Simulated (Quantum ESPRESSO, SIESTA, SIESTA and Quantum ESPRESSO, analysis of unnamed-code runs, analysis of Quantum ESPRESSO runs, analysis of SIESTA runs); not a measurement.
# SiC (F-43m):As_Si, a ladder of methods on one cell (SIESTA and Quantum ESPRESSO)

Question: at which Fermi levels does As_Si in SiC (F-43m) change its charge, and how much of the answer depends on the basis and the program? The model is a cell of 54 host atoms with 1 Si taken out and 1 As put in.

Main program and level: SIESTA and Quantum ESPRESSO; SIESTA numerical-orbital DFT, PBEsol, DZP basis, PseudoDojo 0.4.1 potentials converted to PSML; charged supercells in a uniform background, point-charge correction with alignment at far sites.

Report form: the programs' logs are mostly left out.

**1. Starting point**

The cell holds 54 atoms: 26 Si, 27 C and 1 As. Cell: a = 9.283 Å, b = 9.283 Å, c = 9.283 Å, α = 60.0°, β = 60.0°, γ = 60.0°. It derives from SiC (space group F-43m). Nearest the centre at fractional (0.333, 0.667, 0.667): As35 at 0.00 Å, C36 at 1.89 Å, C18 at 1.89 Å, C30 at 1.89 Å, C34 at 1.89 Å, Si25 at 3.09 Å, Si13 at 3.09 Å, Si21 at 3.09 Å.

As a file:

```
CELL_PARAMETERS angstrom
0.00000 6.56441 6.56441
6.56441 0.00000 6.56441
6.56441 6.56441 0.00000
ATOMIC_POSITIONS crystal
Si 0.00000 0.00000 0.00000
C 0.08333 0.08333 0.08333
Si 0.00000 0.00000 0.33333
C 0.08333 0.08333 0.41667
Si 0.00000 0.00000 0.66667
C 0.08333 0.08333 0.75000
Si 0.00000 0.33333 0.00000
C 0.08333 0.41667 0.08333
Si 0.00000 0.33333 0.33333
C 0.08333 0.41667 0.41667
Si 0.00000 0.33333 0.66667
C 0.08333 0.41667 0.75000
Si 0.00000 0.66667 0.00000
C 0.08333 0.75000 0.08333
Si 0.00000 0.66667 0.33333
C 0.08333 0.75000 0.41667
Si 0.00000 0.66667 0.66667
C 0.08333 0.75000 0.75000
Si 0.33333 0.00000 0.00000
C 0.41667 0.08333 0.08333
Si 0.33333 0.00000 0.33333
C 0.41667 0.08333 0.41667
Si 0.33333 0.00000 0.66667
C 0.41667 0.08333 0.75000
Si 0.33333 0.33333 0.00000
C 0.41667 0.41667 0.08333
Si 0.33333 0.33333 0.33333
C 0.41667 0.41667 0.41667
Si 0.33333 0.33333 0.66667
C 0.41667 0.41667 0.75000
Si 0.33333 0.66667 0.00000
C 0.41667 0.75000 0.08333
Si 0.33333 0.66667 0.33333
C 0.41667 0.75000 0.41667
As 0.33333 0.66667 0.66667
C 0.41667 0.75000 0.75000
Si 0.66667 0.00000 0.00000
C 0.75000 0.08333 0.08333
Si 0.66667 0.00000 0.33333
C 0.75000 0.08333 0.41667
Si 0.66667 0.00000 0.66667
C 0.75000 0.08333 0.75000
Si 0.66667 0.33333 0.00000
C 0.75000 0.41667 0.08333
Si 0.66667 0.33333 0.33333
C 0.75000 0.41667 0.41667
Si 0.66667 0.33333 0.66667
C 0.75000 0.41667 0.75000
Si 0.66667 0.66667 0.00000
C 0.75000 0.75000 0.08333
Si 0.66667 0.66667 0.33333
C 0.75000 0.75000 0.41667
Si 0.66667 0.66667 0.66667
C 0.75000 0.75000 0.75000
```

Screening for the image-charge correction: ε∞ = 7.10, ε0 = 10.43, from a response run on this crystal (DFPT, PBEsol, Quantum ESPRESSO) at that run's own cell.

The cell's shortest repeat is 9.3 Å.

The primitive cell was relaxed at this level beforehand, to 20.95 Å³.

The defect-free supercell was relaxed beforehand, from displaced atoms: they ended at most 0.01 Å from the sites they started about, so the symmetric structure holds.

**2. Band edges**

Levels are counted from the valence top, which comes from the unit cell, dense mesh; the energy of the host comes from the defect-free supercell at the defects' own k-points, so that the host's part of the sampling error cancels.

host.fdf reads:

```
SystemName                      SiC
SystemLabel                     host
NumberOfSpecies                 2
NumberOfAtoms                   2
%block ChemicalSpeciesLabel
  1   14 Si
  2    6 C
%endblock ChemicalSpeciesLabel
LatticeConstant                 1.0 Ang
%block LatticeVectors
     0.000001000     2.188136000     2.188136000
     2.188136000     0.000001000     2.188136000
     2.188136000     2.188136000     0.000001000
%endblock LatticeVectors
AtomicCoordinatesFormat         Fractional
%block AtomicCoordinatesAndAtomicSpecies
     0.000003199     0.000003199     0.000003199  1
     0.249996972     0.249996972     0.249996972  2
%endblock AtomicCoordinatesAndAtomicSpecies
%block kgrid.MonkhorstPack
   12   0   0  0.00
    0  12   0  0.00
    0   0  12  0.00
%endblock kgrid.MonkhorstPack
XC.Functional                   GGA
XC.Authors                      PBEsol
PAO.BasisSize                   DZP
PAO.EnergyShift                 0.005 Ry
Mesh.Cutoff                     300 Ry
OccupationFunction              FD
ElectronicTemperature           0.01 eV
MaxSCFIterations                150
SCF.MustConverge                true
SCF.Mixer.Method                Pulay
SCF.Mixer.Weight                0.2
SCF.Mixer.History               10
SCF.DM.Tolerance                1.0e-4
SCF.H.Tolerance                 1.0e-3 eV
WriteForces                     true
Charge.Mulliken                 end
```

Run with:

```sh
$ OMP_NUM_THREADS=1 siesta host.fdf > host.out
```

The gap at this level is 1.23 eV.

Test of the sampling: at one point at (¼, ¼, ¼) the host's energy lies 128 meV an atom above its value on the primitive cell's dense mesh, too far, so all defect runs take a 2×2×2 mesh.

**3. Relaxing each charge state**

Each state starts from the atoms near the defect displaced at random, so that no symmetry of the ideal site is imposed. An odd electron count needs spin polarisation, and the total moment is held fixed to keep the state apart from its neighbours in spin. Charge 0 is shown in full.

defect.fdf reads:

```
SystemName                      Si26AsC27
SystemLabel                     defect
NumberOfSpecies                 3
NumberOfAtoms                   54
%block ChemicalSpeciesLabel
  1   14 Si
  2    6 C
  3   33 As
%endblock ChemicalSpeciesLabel
LatticeConstant                 1.0 Ang
%block LatticeVectors
     0.000003000     6.564408000     6.564408000
     6.564408000     0.000003000     6.564408000
     6.564408000     6.564408000     0.000003000
%endblock LatticeVectors
AtomicCoordinatesFormat         Fractional
%block AtomicCoordinatesAndAtomicSpecies
     0.005702963     0.000188654    -0.000927947  1
     0.083332324     0.083332324     0.083332324  2
     0.005409342     0.001286619     0.328452813  1
     0.086340528     0.079030645     0.421161155  2
     0.005344850    -0.005361152     0.667271349  1
     0.086205219     0.078726914     0.754543023  2
     0.002170515     0.327204072    -0.000003998  1
     0.086010146     0.417715535     0.076842713  2
     0.000001066     0.333334400     0.333334400  1
     0.083332324     0.416665657     0.416665657  2
     0.000001066     0.333334400     0.666667733  1
     0.087041016     0.410296588     0.751048157  2
    -0.003989126     0.672472180    -0.002744159  1
     0.085895607     0.754171929     0.077582615  2
     0.000001066     0.666667733     0.333334400  1
     0.082309699     0.749717825     0.422611012  2
    -0.000232723     0.660538015     0.670114970  1
     0.079665290     0.756386552     0.748822414  2
     0.333334400     0.000001066     0.000001066  1
     0.416665657     0.083332324     0.083332324  2
     0.338793540    -0.005279075     0.333643692  1
     0.420774882     0.085823410     0.415928981  2
     0.336019398     0.004755050     0.663466590  1
     0.416665657     0.083332324     0.749998991  2
     0.335109312     0.333338546    -0.006050018  1
     0.412006969     0.422620055     0.082588193  2
     0.333334400     0.333334400     0.333334400  1
     0.417957313     0.410436587     0.417497684  2
     0.335170012     0.326799942     0.669690956  1
     0.420976804     0.415099991     0.752701176  2
     0.334062928     0.660257753     0.003201054  1
     0.416665657     0.749998991     0.083332324  2
     0.337472698     0.663766010     0.328734523  1
     0.421922217     0.749813848     0.411172681  2
     0.332952454     0.665418034     0.672726522  3
     0.419252002     0.754604510     0.744944506  2
     0.666667733     0.000001066     0.000001066  1
     0.749998991     0.083332324     0.083332324  2
     0.661953161     0.005859900     0.332126496  1
     0.749998991     0.083332324     0.416665657  2
     0.666667733     0.000001066     0.666667733  1
     0.749998991     0.083332324     0.749998991  2
     0.660501597     0.333586489     0.001852781  1
     0.749998991     0.416665657     0.083332324  2
     0.665853421     0.337081702     0.327451481  1
     0.748957249     0.421853053     0.417866103  2
     0.662525229     0.329904452     0.669995556  1
     0.756376243     0.414773062     0.746394887  2
     0.666667733     0.666667733     0.000001066  1
     0.749998991     0.749998991     0.083332324  2
     0.663650198     0.671803735     0.335460146  1
     0.751444029     0.750287768     0.410586189  2
     0.670811236     0.661425115     0.664691573  1
     0.749998991     0.749998991     0.749998991  2
%endblock AtomicCoordinatesAndAtomicSpecies
%block kgrid.MonkhorstPack
    2   0   0  0.50
    0   2   0  0.50
    0   0   2  0.50
%endblock kgrid.MonkhorstPack
XC.Functional                   GGA
XC.Authors                      PBEsol
PAO.BasisSize                   DZP
PAO.EnergyShift                 0.005 Ry
Mesh.Cutoff                     300 Ry
Spin                            polarized
%block DM.InitSpin
    18   0.200
    30   0.200
    34   0.200
    35   0.200
    36   0.200
%endblock DM.InitSpin
Spin.Fix                        true
Spin.Total                      1.0
OccupationFunction              FD
ElectronicTemperature           0.01 eV
MaxSCFIterations                150
SCF.MustConverge                true
SCF.Mixer.Method                Pulay
SCF.Mixer.Weight                0.1
SCF.Mixer.History               10
SCF.DM.Tolerance                3.0e-4
SCF.H.Tolerance                 3.0e-3 eV
WriteForces                     true
Charge.Mulliken                 end
SaveRho                         true
SaveElectrostaticPotential      true
Charge.Hirshfeld                end
Charge.Voronoi                  end
MD.TypeOfRun                    Broyden
MD.Steps                        90
MD.MaxForceTol                  0.04 eV/Ang
MD.MaxDispl                     0.15 Ang
WriteCoorStep                   true
AtomCoorFormatOut               Fractional
```

Run with:

```sh
$ OMP_NUM_THREADS=1 siesta defect.fdf > defect.out
```

The steps and moves of this run count from the displaced start.

The steps of the relaxation:

```csv
step,energy less that of the first step (eV),largest force (eV/Å)
0,0.0000,2.5691
1,-1.0483,0.7466
2,-1.1958,0.3618
3,-1.2426,0.1838
4,-1.2549,0.0812
5,-1.2603,0.0502
6,-1.2638,0.0280
```

The atoms that moved most (Å):

```csv
atom,dx,dy,dz,length
Si47,-0.024,0.027,0.067,0.076
Si25,0.051,0.047,-0.030,0.075
Si51,-0.070,0.021,0.011,0.074
C30,-0.050,-0.003,-0.053,0.073
Si21,0.044,-0.051,0.024,0.072
Si5,0.047,-0.051,0.019,0.071
Si13,-0.003,0.059,-0.029,0.065
C36,0.031,0.054,-0.008,0.062
```

Neighbours of As35 at the end:

```csv
atom,distance (Å)
C34,1.958
C18,1.958
C30,1.958
C36,1.962
Si33,3.114
Si17,3.114
Si29,3.117
Si25,3.120
Si5,3.120
Si47,3.121
Si51,3.122
Si21,3.123
Si13,3.124
Si31,3.125
Si53,3.128
Si23,3.130
```

Energies on the run's own zero. States near gap, by row:

```csv
spin,k,band,energy (eV),filled by count
up,0,110,-7.36,1
up,0,111,-7.359,1
up,0,112,-6.838,1
up,0,113,-6.838,1
up,0,114,-4.53,1
up,0,115,-4.428,0
up,0,116,-4.427,0
up,0,117,-4.001,0
up,0,118,-3.693,0
up,1,110,-7.501,1
up,1,111,-7.419,1
up,1,112,-7.171,1
up,1,113,-6.958,1
up,1,114,-5.06,1
up,1,115,-3.884,0
up,1,116,-3.792,0
up,1,117,-3.393,0
up,1,118,-3.269,0
down,0,109,-7.445,1
down,0,110,-7.351,1
down,0,111,-7.35,1
down,0,112,-6.829,1
down,0,113,-6.828,1
down,0,114,-4.429,0
down,0,115,-4.348,0
down,0,116,-4.348,0
down,0,117,-3.927,0
down,1,109,-7.532,1
down,1,110,-7.491,1
down,1,111,-7.409,1
down,1,112,-7.159,1
down,1,113,-6.95,1
down,1,114,-4.969,0
down,1,115,-3.805,0
down,1,116,-3.723,0
down,1,117,-3.325,0
```

The states that were run, at 2×2×2 shifted by half a step, on 1 MPI rank of Intel Xeon 6975P-C (Granite Rapids), shared host:

```csv
charge,moment (μB),outcome,structures computed,largest displacement of a host atom from its site (Å),lowest empty less highest filled level (eV)
+1,0,converged,7,0.06,1.82
0,1,converged,7,0.07,-0.44
+1,2,converged,7,0.07,-2.42
```

At charge 0 and +1 (moment 2 μB) filled and empty levels, counted over both spins and all k-points, touch or overlap: the last carrier shares a level or a band, or the held moment keeps an electron of one spin above an empty level of the other.

Against the host's sites the lattice moves most at charge 0 (0.07 Å); the smallest move among the states is 0.06 Å.

**4. Corrections and levels**

A charged cell interacts with its images and the background. The point-charge term, screened by the static dielectric constant, takes that out, and the potential far from the defect is aligned with the host's. Chemical potentials: As (grey arsenic (A7)), C (diamond) and Si (diamond), run alike.

By state, in eV; the first energy still holds the atoms taken out or put in:

```csv
charge,moment (μB),"energy over the host, electrons at the valence top",point-charge term,potential shift at far sites,its spread,correction
0,1,-2763.45,0.000,-,-,0.000
+1,0,-2765.32,0.241,-0.006,0.041,0.235
+1,2,-2763.33,0.241,-0.028,0.046,0.214
```

Potentials at atomic sites for charge +1 at 2 μB, some of the atoms; distances and the model charge refer to the site on which the defect was built:

```csv
atom,distance from that site (Å),potential less the host's (eV),point-charge model (eV)
C36,1.951,-0.330,-0.245
Si5,3.113,-0.006,-0.012
Si21,3.122,-0.005,-0.011
Si53,3.128,-0.010,-0.011
C16,3.626,0.013,0.035
C22,3.633,0.005,0.036
Si1,4.378,0.125,0.081
C54,4.764,-0.026,0.067
Si41,5.348,0.098,0.081
Si9,5.357,0.088,0.081
C10,5.680,0.089,0.084
```

Over the charge states the far sites scatter by a standard deviation of up to 0.05 eV about the model once its mean shift is taken off, which is the uncertainty of the alignment.

Limit set by the element alone; other compounds of these elements are not counted. Chemical potentials from the elements' reference states: C 0.00 eV, Si -0.50 eV, As 0.00 eV. Formation energies (C-rich), with the Fermi level at the valence top and at the conduction bottom (gap 1.23 eV):

```csv
charge,at valence top (eV),at conduction bottom (eV),correction included (eV)
+1,1.18,2.41,0.23
0,2.81,2.81,0.00
```

| Fermi level (eV) | lowest formation energy (eV) |
| --- | --- |
| 0.00 | 1.18 |
| 0.11 | 1.29 |
| 0.22 | 1.40 |
| 0.34 | 1.52 |
| 0.45 | 1.63 |
| 0.56 | 1.74 |
| 0.67 | 1.85 |
| 0.79 | 1.96 |
| 0.90 | 2.08 |
| 1.01 | 2.19 |
| 1.12 | 2.30 |
| 1.23 | 2.41 |

Limit set by the element alone; other compounds of these elements are not counted. Chemical potentials from the elements' reference states: Si 0.00 eV, C -0.50 eV, As 0.00 eV. Formation energies (Si-rich), with the Fermi level at the valence top and at the conduction bottom (gap 1.23 eV):

```csv
charge,at valence top (eV),at conduction bottom (eV),correction included (eV)
+1,1.68,2.91,0.23
0,3.31,3.31,0.00
```

(Fermi level (eV), lowest formation energy (eV)): (0.00, 1.68), (0.11, 1.79), (0.22, 1.90), (0.34, 2.02), (0.45, 2.13), (0.56, 2.24), (0.67, 2.35), (0.79, 2.47), (0.90, 2.58), (1.01, 2.69), (1.12, 2.80), (1.23, 2.91)

So at this level: (+1/0) at 1.63 eV (1.86 without the correction), in a gap of 1.23 eV. (+1/0) lies outside the gap, so the charge beyond is not the lowest at any Fermi level in the gap, within the error of the correction.

**5. Quantum ESPRESSO, plane waves, PBEsol, 2×2×2**

The same functional and the same PseudoDojo potentials in plane waves, on the same structures: what changes is the basis alone.

pw.in reads:

```
&CONTROL
  calculation = 'scf'
  prefix = 'pwscf'
  outdir = './tmp'
  pseudo_dir = './pseudo'
  tprnfor = .true.
  disk_io = 'low'
/
&SYSTEM
  ibrav = 0
  nat = 54
  ntyp = 3
  ecutwfc = 84
  nbnd = 117
  occupations = 'smearing'
  smearing = 'fd'
  degauss = 0.00073499
  tot_charge = 1
  nosym = .true.
/
&ELECTRONS
  conv_thr = 5d-08
  electron_maxstep = 100
  mixing_beta = 0.5
/
ATOMIC_SPECIES
Si    28.0850 Si.upf
C     12.0110 C.upf
As    74.9216 As.upf
CELL_PARAMETERS angstrom
   0.0000030000    6.5644080000    6.5644080000
   6.5644080000    0.0000030000    6.5644080000
   6.5644080000    6.5644080000    0.0000030000
ATOMIC_POSITIONS crystal
Si     0.0005016447    0.0002644564   -0.0000539274
C      0.0842340813    0.0827378299    0.0834446723
[... 2 atom lines left out ...]
Si    -0.0006964839    0.0034211780    0.6654301491
[... 12 atom lines left out ...]
C      0.0762434111    0.7520822723    0.7523525177
[... 11 atom lines left out ...]
C      0.4201155519    0.4081728091    0.7522720839
[... 3 atom lines left out ...]
C      0.4200919396    0.7524033981    0.4084057319
As     0.3342572556    0.6661877199    0.6663807306
C      0.4205499375    0.7523474119    0.7520686357
[... 17 atom lines left out ...]
C      0.7507894659    0.7497139686    0.7500315907
K_POINTS automatic
2 2 2 1 1 1
```

pp_potential.in reads:

```
&INPUTPP
  prefix = 'pwscf'
  outdir = './tmp'
  filplot = 'potential.dat'
  plot_num = 11
/
&PLOT
  nfile = 1
  filepp(1) = 'potential.dat'
  iflag = 3
  output_format = 6
  fileout = 'potential.cube'
/
```

Run with:

```sh
$ OMP_NUM_THREADS=1 pw.x -in pw.in > pw.out
$ OMP_NUM_THREADS=1 pp.x -in pp_potential.in > pp_potential.out
```

The job ended after 17 min (1 MPI rank; peak memory 1.7 GiB).

On the kept structures the largest force at this level is 0.44 eV/Å, so they are not at rest here, and a relaxation would lower the states by unlike amounts.

At charge 0 and +1 (moment 2 μB) filled and empty levels, counted over both spins and all k-points, touch or overlap: the last carrier shares a level or a band, or the held moment keeps an electron of one spin above an empty level of the other.

By state, in eV; the first energy still holds the atoms taken out or put in:

```csv
charge,moment (μB),"energy over the host, electrons at the valence top",point-charge term,potential shift at far sites,its spread,correction
0,1,-2764.64,0.000,-,-,0.000
+1,0,-2766.65,0.241,0.143,0.040,0.384
+1,2,-2764.66,0.241,0.121,0.045,0.362
```

Against the first level the gap goes from 1.23 to 1.25 eV, and the level that moves most, (+1/0), from 1.63 to 1.63 eV.

**6. Side by side**

Gap and levels in eV, each above its own valence top, and the processor time of the defect runs (shared machines):

```csv
level of method,gap,(+1/0),runs,core time
"SIESTA, PBEsol, DZP, 2×2×2",1.23,1.63,relaxations,–
"Quantum ESPRESSO, plane waves, PBEsol, 2×2×2",1.25,1.63,single points,84 min
```

Values below zero or above the gap of their row lie outside the gap.

**7. Results**

* gap of the host (SIESTA, PBEsol): 1.23 eV
* largest difference in a level, orbitals against plane waves: 0.00 eV
* difference in the gap, orbitals less plane waves: -0.02 eV

In words: At the level trusted most (SIESTA, PBEsol, DZP, 2×2×2) no transition falls inside the gap of 1.23 eV: charge +1 is lowest across it. Orbitals and plane waves agree on the levels within 0.00 eV ((+1/0) differs most) and on the gap within 0.02 eV, so the orbital basis serves for these levels. Of the charges placed (0 and +1), +1 is the lowest from 0.02 eV above the valence top to 0.02 eV below the conduction bottom, a gap of 1.23 eV. (+1/0) reaches a band edge before or after the correction; the carrier may then sit in a band, where the point-charge correction doesn't apply and the value depends on how these k-points fill the band, which is not corrected here. Only the charges 0 and +1 were placed; others may be stable too. Compounds of As with the host's elements are not counted; they lower the chemical potential of the dopant and raise these formation energies. Keep in mind: PBEsol makes the gap too small and tends to spread out bound carriers.

[Logs are printed without paths, hosts, clocks, repeated set-up lines and the standing remarks that a program may print on its own settings, such as how far it seeks lower states.]

[Hosts, paths, dates, database ids (printed as entryN), source tags and the programs' standing remarks are cut or masked in the printed files.]

[For some hosts the program warned that the k-mesh of the response run may be too coarse for force constants and the static dielectric constant; such warnings are not shown here.]

[Charge tables in the logs are Mulliken or Hirshfeld populations, whose sizes and signs can differ; where basis functions stand at a vacancy, SIESTA counts their charge against the missing atom's valence.]

[In relaxation paths of CP2K, step 0 can be the structure after the first move, since the trajectory file begins there, and the last row can be the final structure solved once more.]

[This study's Quantum ESPRESSO runs used version 7.5.]
